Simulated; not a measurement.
**NaCl (Fm-3m): Cl_i (8-fold void), q = +1**

Wanted: the geometry of Cl_i (8-fold void) at charge +1 in NaCl (Fm-3m), and the states that it brings. We take a cell of 54 host atoms with 1 Cl put in.

Calculated with an electronic-structure code; plane-wave PAW DFT, PBEsol and r2SCAN; relaxation and single points of a defect supercell at fixed charge in a uniform background.

Report form: the programs' logs are mostly left out.

## 1. The starting structure

The cell holds 55 atoms: 27 Na and 28 Cl. Its edges and angles: a = 11.883 Å, b = 11.883 Å, c = 11.883 Å, α = 60.0°, β = 60.0°, γ = 60.0°. It derives from NaCl (space group Fm-3m). Nearest the centre at fractional (0.250, 0.250, 0.917): Cl55 at 0.00 Å, Na25 at 2.43 Å, Cl2 at 2.43 Å, Na19 at 2.43 Å, Na7 at 2.43 Å, Cl12 at 2.43 Å, Cl24 at 2.43 Å, Na29 at 2.43 Å. The cell carries charge +1.

As a file:

```xyz
55
Lattice="0.0000 8.4029 8.4029 8.4029 0.0000 8.4029 8.4029 8.4029 0.0000" Properties=species:S:1:pos:R:3 pbc="T T T"
Na    0.0000    0.0000    0.0000
Cl    2.8010    2.8010    2.8010
Na    2.8010    2.8010    0.0000
Cl    5.6019    5.6019    2.8010
Na    5.6019    5.6019    0.0000
Cl    8.4029    8.4029    2.8010
Na    2.8010    0.0000    2.8010
Cl    5.6019    2.8010    5.6019
Na    5.6019    2.8010    2.8010
Cl    8.4029    5.6019    5.6019
Na    8.4029    5.6019    2.8010
Cl   11.2038    8.4029    5.6019
Na    5.6019    0.0000    5.6019
Cl    8.4029    2.8010    8.4029
Na    8.4029    2.8010    5.6019
Cl   11.2038    5.6019    8.4029
Na   11.2038    5.6019    5.6019
Cl   14.0048    8.4029    8.4029
Na    0.0000    2.8010    2.8010
Cl    2.8010    5.6019    5.6019
Na    2.8010    5.6019    2.8010
Cl    5.6019    8.4029    5.6019
Na    5.6019    8.4029    2.8010
Cl    8.4029   11.2038    5.6019
Na    2.8010    2.8010    5.6019
Cl    5.6019    5.6019    8.4029
Na    5.6019    5.6019    5.6019
Cl    8.4029    8.4029    8.4029
Na    8.4029    8.4029    5.6019
Cl   11.2038   11.2038    8.4029
Na    5.6019    2.8010    8.4029
Cl    8.4029    5.6019   11.2038
Na    8.4029    5.6019    8.4029
Cl   11.2038    8.4029   11.2038
Na   11.2038    8.4029    8.4029
Cl   14.0048   11.2038   11.2038
Na    0.0000    5.6019    5.6019
Cl    2.8010    8.4029    8.4029
Na    2.8010    8.4029    5.6019
Cl    5.6019   11.2038    8.4029
Na    5.6019   11.2038    5.6019
Cl    8.4029   14.0048    8.4029
Na    2.8010    5.6019    8.4029
Cl    5.6019    8.4029   11.2038
Na    5.6019    8.4029    8.4029
Cl    8.4029   11.2038   11.2038
Na    8.4029   11.2038    8.4029
Cl   11.2038   14.0048   11.2038
Na    5.6019    5.6019   11.2038
Cl    8.4029    8.4029   14.0048
Na    8.4029    8.4029   11.2038
Cl   11.2038   11.2038   14.0048
Na   11.2038   11.2038   11.2038
Cl   14.0048   14.0048   14.0048
Cl    9.8034    9.8034    4.2014
```

Screening for the image-charge correction: ε∞ = 2.56, ε0 = 6.02, from a response run on this crystal (DFPT, PBEsol) at that run's own cell.

The cell's shortest repeat is 11.9 Å.

Spin is on, and the cell's moment is fixed at 2 μB.

## 2. Geometry, PBEsol

Random displacements of about 0.05 Å break the site symmetry at the start, so that the relaxation can reach a distorted minimum if there is one. Forces are taken at one point at (¼, ¼, ¼). The cell holds 1 electron fewer than the neutral one, with a uniform background that keeps it neutral on the whole. The moment is locked at 2 μB to get this spin state; other moments, where tried, are runs of their own.

The input, qp1_M2.relax/input.yaml:

```yaml
crystal:
  lattice:
    - [0.0, 2.80096063, 2.80096063]
    - [2.80096063, 0.0, 2.80096063]
    - [2.80096063, 2.80096063, 0.0]
  atoms:
    - { symbol: Na, position: [0.0, 0.0, 0.0] }
    - { symbol: Cl, position: [0.5, 0.5, 0.5] }
  supercell: [3, 3, 3]
  defects: [{ interstitial: { symbol: Cl, position: [0.25, 0.25, 0.916667] } }]
total_charge: 1
basis:
  ecutwfc: 420
  xc_grid: 2
hamiltonian:
  xc: pbesol
  pseudopotentials: { kind: paw, paw: { folder: soft_1 }, xc_functional: pbe }
kpoints:
  mp_grid: { grid: [1, 1, 1], shift: [0.25, 0.25, 0.25] }
magnetization:
  spin_polarized: true
  initial_magnetization: 2
  spin_locking: { lock_magnetization: hard }
scf:
  occupations: { method: fixed }
  max_iter: 100
output:
  forces: true
  charged_corrections: { epsilon: 2.56, static_epsilon: 6.02 }
relax:
  f_tol: 0.02
  max_steps: 80
  random_displacement: { amplitude: 0.05, seed: 4925 }
checkpoint:
  write: "../qp1_M2.relax.run"
  compress: false
  write_wavefunctions: true
  write_every: 100000
```

Launch:

```sh
$ dft run input.yaml --threads 4 --pin off --max-ram 7536MiB --backend cpu --events-out ev --progress --plain --runs-dir out
```

Elapsed: 2.3 min, on 4 threads of Intel Xeon 6975P-C (Granite Rapids), shared host; peak memory 3.5 GiB; 9 min of CPU time.

The steps of the relaxation:

| step | energy less that of the first step (eV) | largest force component (eV/Å) |
| --- | --- | --- |
| 1 | 0.0000 | 1.4815 |
| 2 | -1.7479 | 0.6370 |
| 3 | -2.2829 | 0.4205 |
| 4 | -2.4246 | 0.2596 |
| 5 | -2.4865 | 0.1606 |
| 6 | -2.5277 | 0.1613 |
| 7 | -2.5773 | 0.1825 |
| 8 | -2.6018 | 0.1426 |
| 9 | -2.6183 | 0.0629 |
| 10 | -2.6203 | 0.0115 |
| 11 | -2.6203 | 0.0115 |

The atoms that moved most (Å, from the sites as typed, ahead of the random displacement, the mean shift of all atoms taken out):

| atom | dx | dy | dz | length |
| --- | --- | --- | --- | --- |
| Na29 | -0.467 | -0.467 | 0.444 | 0.796 |
| Cl55 | -0.390 | -0.383 | 0.424 | 0.692 |
| Cl24 | -0.198 | 0.311 | 0.123 | 0.388 |
| Cl12 | 0.305 | -0.196 | 0.118 | 0.381 |
| Cl6 | -0.133 | -0.138 | -0.250 | 0.315 |
| Na25 | 0.130 | 0.129 | -0.024 | 0.185 |
| Na37 | 0.030 | 0.180 | -0.020 | 0.183 |
| Na13 | 0.177 | 0.030 | -0.019 | 0.181 |

The largest force component ends at 0.0115 eV/Å, within the tolerance of 0.02 eV/Å. The energy fell by 2.62 eV, counted from the randomly displaced start.

Neighbours of Cl55 at the end:

| atom | distance (Å) |
| --- | --- |
| Na29 | 2.531 |
| Cl6 | 2.636 |
| Cl24 | 2.656 |
| Cl12 | 2.657 |
| Na25 | 2.873 |
| Na19 | 2.907 |
| Na7 | 2.911 |
| Cl2 | 3.251 |

## 3. Single point on the relaxed structure

The relaxed structure is kept and the sampling changed to a 2×2×2 shifted mesh. This run also reports how far each state near the gap is spread, and the spin density at the nuclei.

The sampling is now a 2×2×2 shifted mesh.

The input, qp1_M2.point/input.yaml:

```yaml
crystal:
  checkpoint: "../qp1_M2.relax.run"
  host: checkpoint
total_charge: 1
basis:
  ecutwfc: 420
  xc_grid: 2
hamiltonian:
  xc: pbesol
  pseudopotentials: { kind: paw, paw: { folder: soft_1 }, xc_functional: pbe }
kpoints:
  mp_grid: { grid: [2, 2, 2], shift: [0.5, 0.5, 0.5] }
magnetization:
  spin_polarized: true
  initial_magnetization: 2
  spin_locking: { lock_magnetization: hard }
scf:
  occupations: { method: fermi_dirac, width: 0.01 }
  max_iter: 100
output:
  forces: true
  eigenvalues: true
  charged_corrections:
    epsilon: 2.56
    static_epsilon: 6.02
    defect_position: [0.25, 0.25, 0.916667]
  eigenstates: { localisation: true }
  populations: true
  efg: {}
checkpoint:
  read: "../qp1_M2.relax.run"
  write: "../qp1_M2.point.run"
  compress: false
  write_wavefunctions: false
  write_every: 100000
```

Run time: 72 s. Hardware: 4 threads; peak memory 6 GiB; 4.6 min of CPU time.

Under PBEsol at a 2×2×2 shifted mesh the largest force component on this structure is 0.05 eV/Å.

From eigenstates.tsv, first k-point; energies on the run's zero. The participation number counts the atoms that a state is spread over, of 55; bands count from 0.

| spin | band | energy (eV) | occupation | participation | largest share on | share |
| --- | --- | --- | --- | --- | --- | --- |
| down | 212 | 1.153 | 1.00 | 17.5 | Cl16 | 0.11 |
| down | 213 | 1.171 | 1.00 | 21.1 | Cl2 | 0.11 |
| down | 214 | 1.197 | 1.00 | 22.3 | Cl42 | 0.07 |
| down | 215 | 1.222 | 1.00 | 17.5 | Cl2 | 0.16 |
| down | 216 | 1.299 | 1.00 | 25.9 | Cl4 | 0.06 |
| down | 217 | 1.316 | 1.00 | 25.8 | Cl4 | 0.07 |
| down | 218 | 2.126 | 0.00 | 3.6 | Cl55 | 0.36 |
| down | 219 | 2.264 | 0.00 | 4.0 | Cl55 | 0.35 |
| down | 220 | 6.667 | 0.00 | 53.2 | Na29 | 0.03 |
| down | 221 | 7.883 | 0.00 | 53.1 | Na29 | 0.03 |
| down | 222 | 8.297 | 0.00 | 45.8 | Na29 | 0.06 |
| up | 214 | 1.185 | 1.00 | 22.2 | Cl44 | 0.06 |
| up | 215 | 1.201 | 1.00 | 21.9 | Cl2 | 0.09 |
| up | 216 | 1.287 | 1.00 | 25.2 | Cl26 | 0.06 |
| up | 217 | 1.303 | 1.00 | 26.9 | Cl4 | 0.06 |
| up | 218 | 1.411 | 1.00 | 5.0 | Cl6 | 0.32 |
| up | 219 | 1.573 | 1.00 | 5.4 | Cl55 | 0.26 |
| up | 220 | 6.654 | 0.00 | 53.3 | Na29 | 0.03 |
| up | 221 | 7.867 | 0.00 | 52.9 | Na29 | 0.03 |
| up | 222 | 8.286 | 0.00 | 45.9 | Na29 | 0.06 |
| up | 223 | 8.358 | 0.00 | 46.8 | Cl12 | 0.03 |
| up | 224 | 8.375 | 0.00 | 46.5 | Na25 | 0.06 |

Under PBEsol at the first k-point of a 2×2×2 shifted mesh, the highest filled state is spin up, spread over 5 of 55 atoms, and the lowest empty one, 0.55 eV above it, is spin down, spread over 4 of 55 atoms.

Löwdin populations of the atoms near the centre, and their excess over far atoms of the same element, which can also hold differences between inequivalent host sites (the log counts sites from 0):

| atom | distance from the centre (Å) | electrons | excess |
| --- | --- | --- | --- |
| Cl55 | 0.69 | 7.082 | -0.554 |
| Cl2 | 2.56 | 7.644 | 0.008 |
| Na25 | 2.56 | 8.304 | -0.007 |
| Na19 | 2.57 | 8.305 | -0.006 |
| Na7 | 2.57 | 8.305 | -0.006 |
| Cl6 | 2.73 | 7.381 | -0.255 |
| Cl12 | 2.79 | 7.393 | -0.243 |
| Cl24 | 2.79 | 7.392 | -0.244 |

The largest moments in the atoms' spheres: Cl55 0.64, Cl6 0.32, Cl24 0.31, Cl12 0.31, Cl54 0.04, Cl42 0.03 μB.

Contact couplings A = (2/3) μ0 ge μB gN μN ρs / (2S h), for each element's most abundant magnetic isotope:

| atom | isotope | distance from the centre (Å) | contact spin density (e/Å³) | A (MHz) |
| --- | --- | --- | --- | --- |
| Cl6 | 35Cl | 2.73 | 0.666 | 21.6 |
| Cl12 | 35Cl | 2.79 | 0.636 | 20.7 |
| Cl24 | 35Cl | 2.79 | 0.634 | 20.6 |
| Cl55 | 35Cl | 0.69 | 0.246 | 8.0 |
| Cl54 | 35Cl | 6.10 | 0.0653 | 2.1 |
| Na29 | 23Na | 3.22 | -0.0225 | -2.0 |
| Cl42 | 35Cl | 6.08 | 0.0469 | 1.5 |
| Cl18 | 35Cl | 6.08 | 0.0456 | 1.5 |
| Na13 | 23Na | 4.79 | 0.0112 | 1.0 |
| Na37 | 23Na | 4.79 | 0.0111 | 1.0 |

## 4. Single point on the relaxed structure, r2SCAN

r2SCAN on the same structure is run to see how far the result rests on the functional, though not on the errors that semilocal functionals share; the sampling changes too, to one point at (¼, ¼, ¼), so differences hold both changes. This run also reports how far each state near the gap is spread, and the spin density at the nuclei.

The sampling is now one point at (¼, ¼, ¼).

The input, qp1_M2.r2scan/input.yaml:

```yaml
crystal:
  checkpoint: "../qp1_M2.relax.run"
  host: checkpoint
total_charge: 1
basis:
  ecutwfc: 500
  xc_grid: 2
hamiltonian:
  xc: r2scan
  pseudopotentials: { kind: paw, paw: { folder: soft_1 } }
kpoints:
  mp_grid: { grid: [1, 1, 1], shift: [0.25, 0.25, 0.25] }
magnetization:
  spin_polarized: true
  initial_magnetization: 2
  spin_locking: { lock_magnetization: hard }
scf:
  occupations: { method: fermi_dirac, width: 0.01 }
  max_iter: 100
output:
  forces: true
  eigenvalues: true
  charged_corrections:
    epsilon: 2.56
    static_epsilon: 6.02
    defect_position: [0.25, 0.25, 0.916667]
  eigenstates: { localisation: true }
  populations: true
  efg: {}
  band_densities: [{ bands: [v1, v1] }, { bands: [c1, c1] }]
  write_density: true
  write_potential: true
  volumetric_format: npy
checkpoint:
  write: "../qp1_M2.r2scan.run"
  compress: false
  write_wavefunctions: false
  write_every: 100000
```

It took 58 s on 4 threads; peak memory 4.7 GiB.

Under r2SCAN at one point at (¼, ¼, ¼) the largest force component on this structure is 0.05 eV/Å.

Under r2SCAN at one point at (¼, ¼, ¼), the highest filled state is spin up, spread over 6 of 55 atoms, and the lowest empty one, 0.95 eV above it, is spin down, spread over 4 of 55 atoms.

The largest moments in the atoms' spheres: Cl55 0.68, Cl6 0.34, Cl24 0.32, Cl12 0.32, Cl54 0.04, Cl42 0.03 μB.

Isotropic hyperfine couplings from the contact spin densities (Fermi contact term with core polarisation, no dipolar part), the largest:

| atom | isotope | distance from the centre (Å) | contact spin density (e/Å³) | A (MHz) |
| --- | --- | --- | --- | --- |
| Cl55 | 35Cl | 0.69 | 1.25 | 40.4 |
| Cl6 | 35Cl | 2.73 | 1.21 | 39.2 |
| Cl24 | 35Cl | 2.79 | 1.09 | 35.5 |
| Cl12 | 35Cl | 2.79 | 1.09 | 35.5 |
| Cl54 | 35Cl | 6.10 | 0.129 | 4.2 |

Spin density in the ac plane at fractional y = 0.250, through the centre, with atoms of Cl within 0.45 Å of it.

Ten even steps from '0' (-0.01 e/Å³) to '9' (0.25 e/Å³), each cell a mean:
```
000000000000000000000000000000000
000001110110000000000000000000000
000000264263100000000000000000000
000110159998200100000000000000000
000111003676200110000000000000000
000001100111100010000000000000000
000000000000000000000000000000000
000000000000000000000000000000000
000000000000000000000000000000000
000000000000000000000000000000000
000000000000000000000000000000000
000000000000000000000000000000000
000000000000000000000000000000000
000000000000000000000000000000000
000000000000000000000000000000000
000000000000000000000000000000000
000000000000000000000000000000000
000000000000000000000000000000000
000000000000000000000000000000000
000000000000000000000000000000000
000000000000000000000000000000000
000000000000000000000000000000000
000000000000000000000000000000000
000000000000000000000000000000000
```
Columns run along a (11.9 Å), rows up along c (11.9 Å). Atoms in or near the plane, at fractional coordinates: Cl at (0.28, 0.85).

From the caveats of place-levels on the PBEsol run of this state at a 2×2×2 shifted mesh, each cut to its opening words:

- charge +1 (2 μB): its displacements don't fall off away from the defect: farther atoms stand 0.048 Å off the host's places

## 5. Summary of results

* charge: +1
* total moment: 2.00 μB, locked in the input
* energy over the lowest state of this charge, uncorrected: 1.38 eV
* energy gained in the first finished relaxation of this state as set up: 2.62 eV, from the start as set up
* largest displacement from the places given at the start (PBEsol): 0.80 Å
* neighbours of Cl55 (PBEsol): Na 2.53, Cl 2.64, Cl 2.66, Cl 2.66, Na 2.87, Na 2.91, Na 2.91 Å
* correction by place-levels, image charge and alignment (PBEsol): 0.48 eV
* highest filled state at the first k-point (PBEsol, 2×2×2 shifted mesh): spin up, spread over 5 of 55 atoms
* lowest empty state at the first k-point (PBEsol, 2×2×2 shifted mesh): 0.55 eV above it, spin down, spread over 4 of 55 atoms
* largest moment in an atom's sphere (PBEsol, 2×2×2 shifted mesh): 0.64 μB on Cl55
* largest contact hyperfine coupling (PBEsol, 2×2×2 shifted mesh): 22 MHz (35Cl, Cl6)
* highest filled state at the first k-point (r2SCAN, one point at (¼, ¼, ¼)): spin up, spread over 6 of 55 atoms
* lowest empty state at the first k-point (r2SCAN, one point at (¼, ¼, ¼)): 0.95 eV above it, spin down, spread over 4 of 55 atoms
* largest moment in an atom's sphere (r2SCAN, one point at (¼, ¼, ¼)): 0.68 μB on Cl55
* largest contact hyperfine coupling (r2SCAN, one point at (¼, ¼, ¼)): 40 MHz (35Cl, Cl55)

In words: At charge +1 the cell relaxes by 2.62 eV from its start (a figure that depends in part on that start) in its first finished relaxation; after the last one (PBEsol) atoms stand up to 0.80 Å from the places given at the start; at the first k-point (PBEsol, 2×2×2 shifted mesh) the highest filled state is spread over 5 of 55 atoms and the lowest empty one lies 0.55 eV above it. place-levels (PBEsol) holds charge +1 at 0 μB (lowest) and 2 μB (1.35 eV over the lowest), and puts (+1/0) at 1.48 eV above the valence top, with a gap of 5.01 eV. Another run of this charge, with another spin or start, lies 1.38 eV lower under PBEsol at a 2×2×2 shifted mesh, so this is not the ground state. The energy fell by 2.620 eV from the randomly displaced start; against the sites as typed, Na29 ends farthest off, by 0.80 Å, once the mean shift is taken out. Cl55 ends 0.69 Å from where it was put, so the defect's name tells the start alone. What this leaves open (PBEsol results): PBEsol makes the gap too small and tends to spread out bound carriers.

[Logs are printed without paths, hosts, clocks, repeated set-up lines and the standing remarks that a program may print on its own settings, such as how far it seeks lower states.]

[Hosts, paths, dates, database ids (printed as entryN), source tags and the programs' standing remarks are cut or masked in the printed files.]

[A defect's name tells the site on which it was built; relaxed atoms can leave that site.]

[For some hosts the program warned that the k-mesh of the response run may be too coarse for force constants and the static dielectric constant; such warnings are not shown here.]
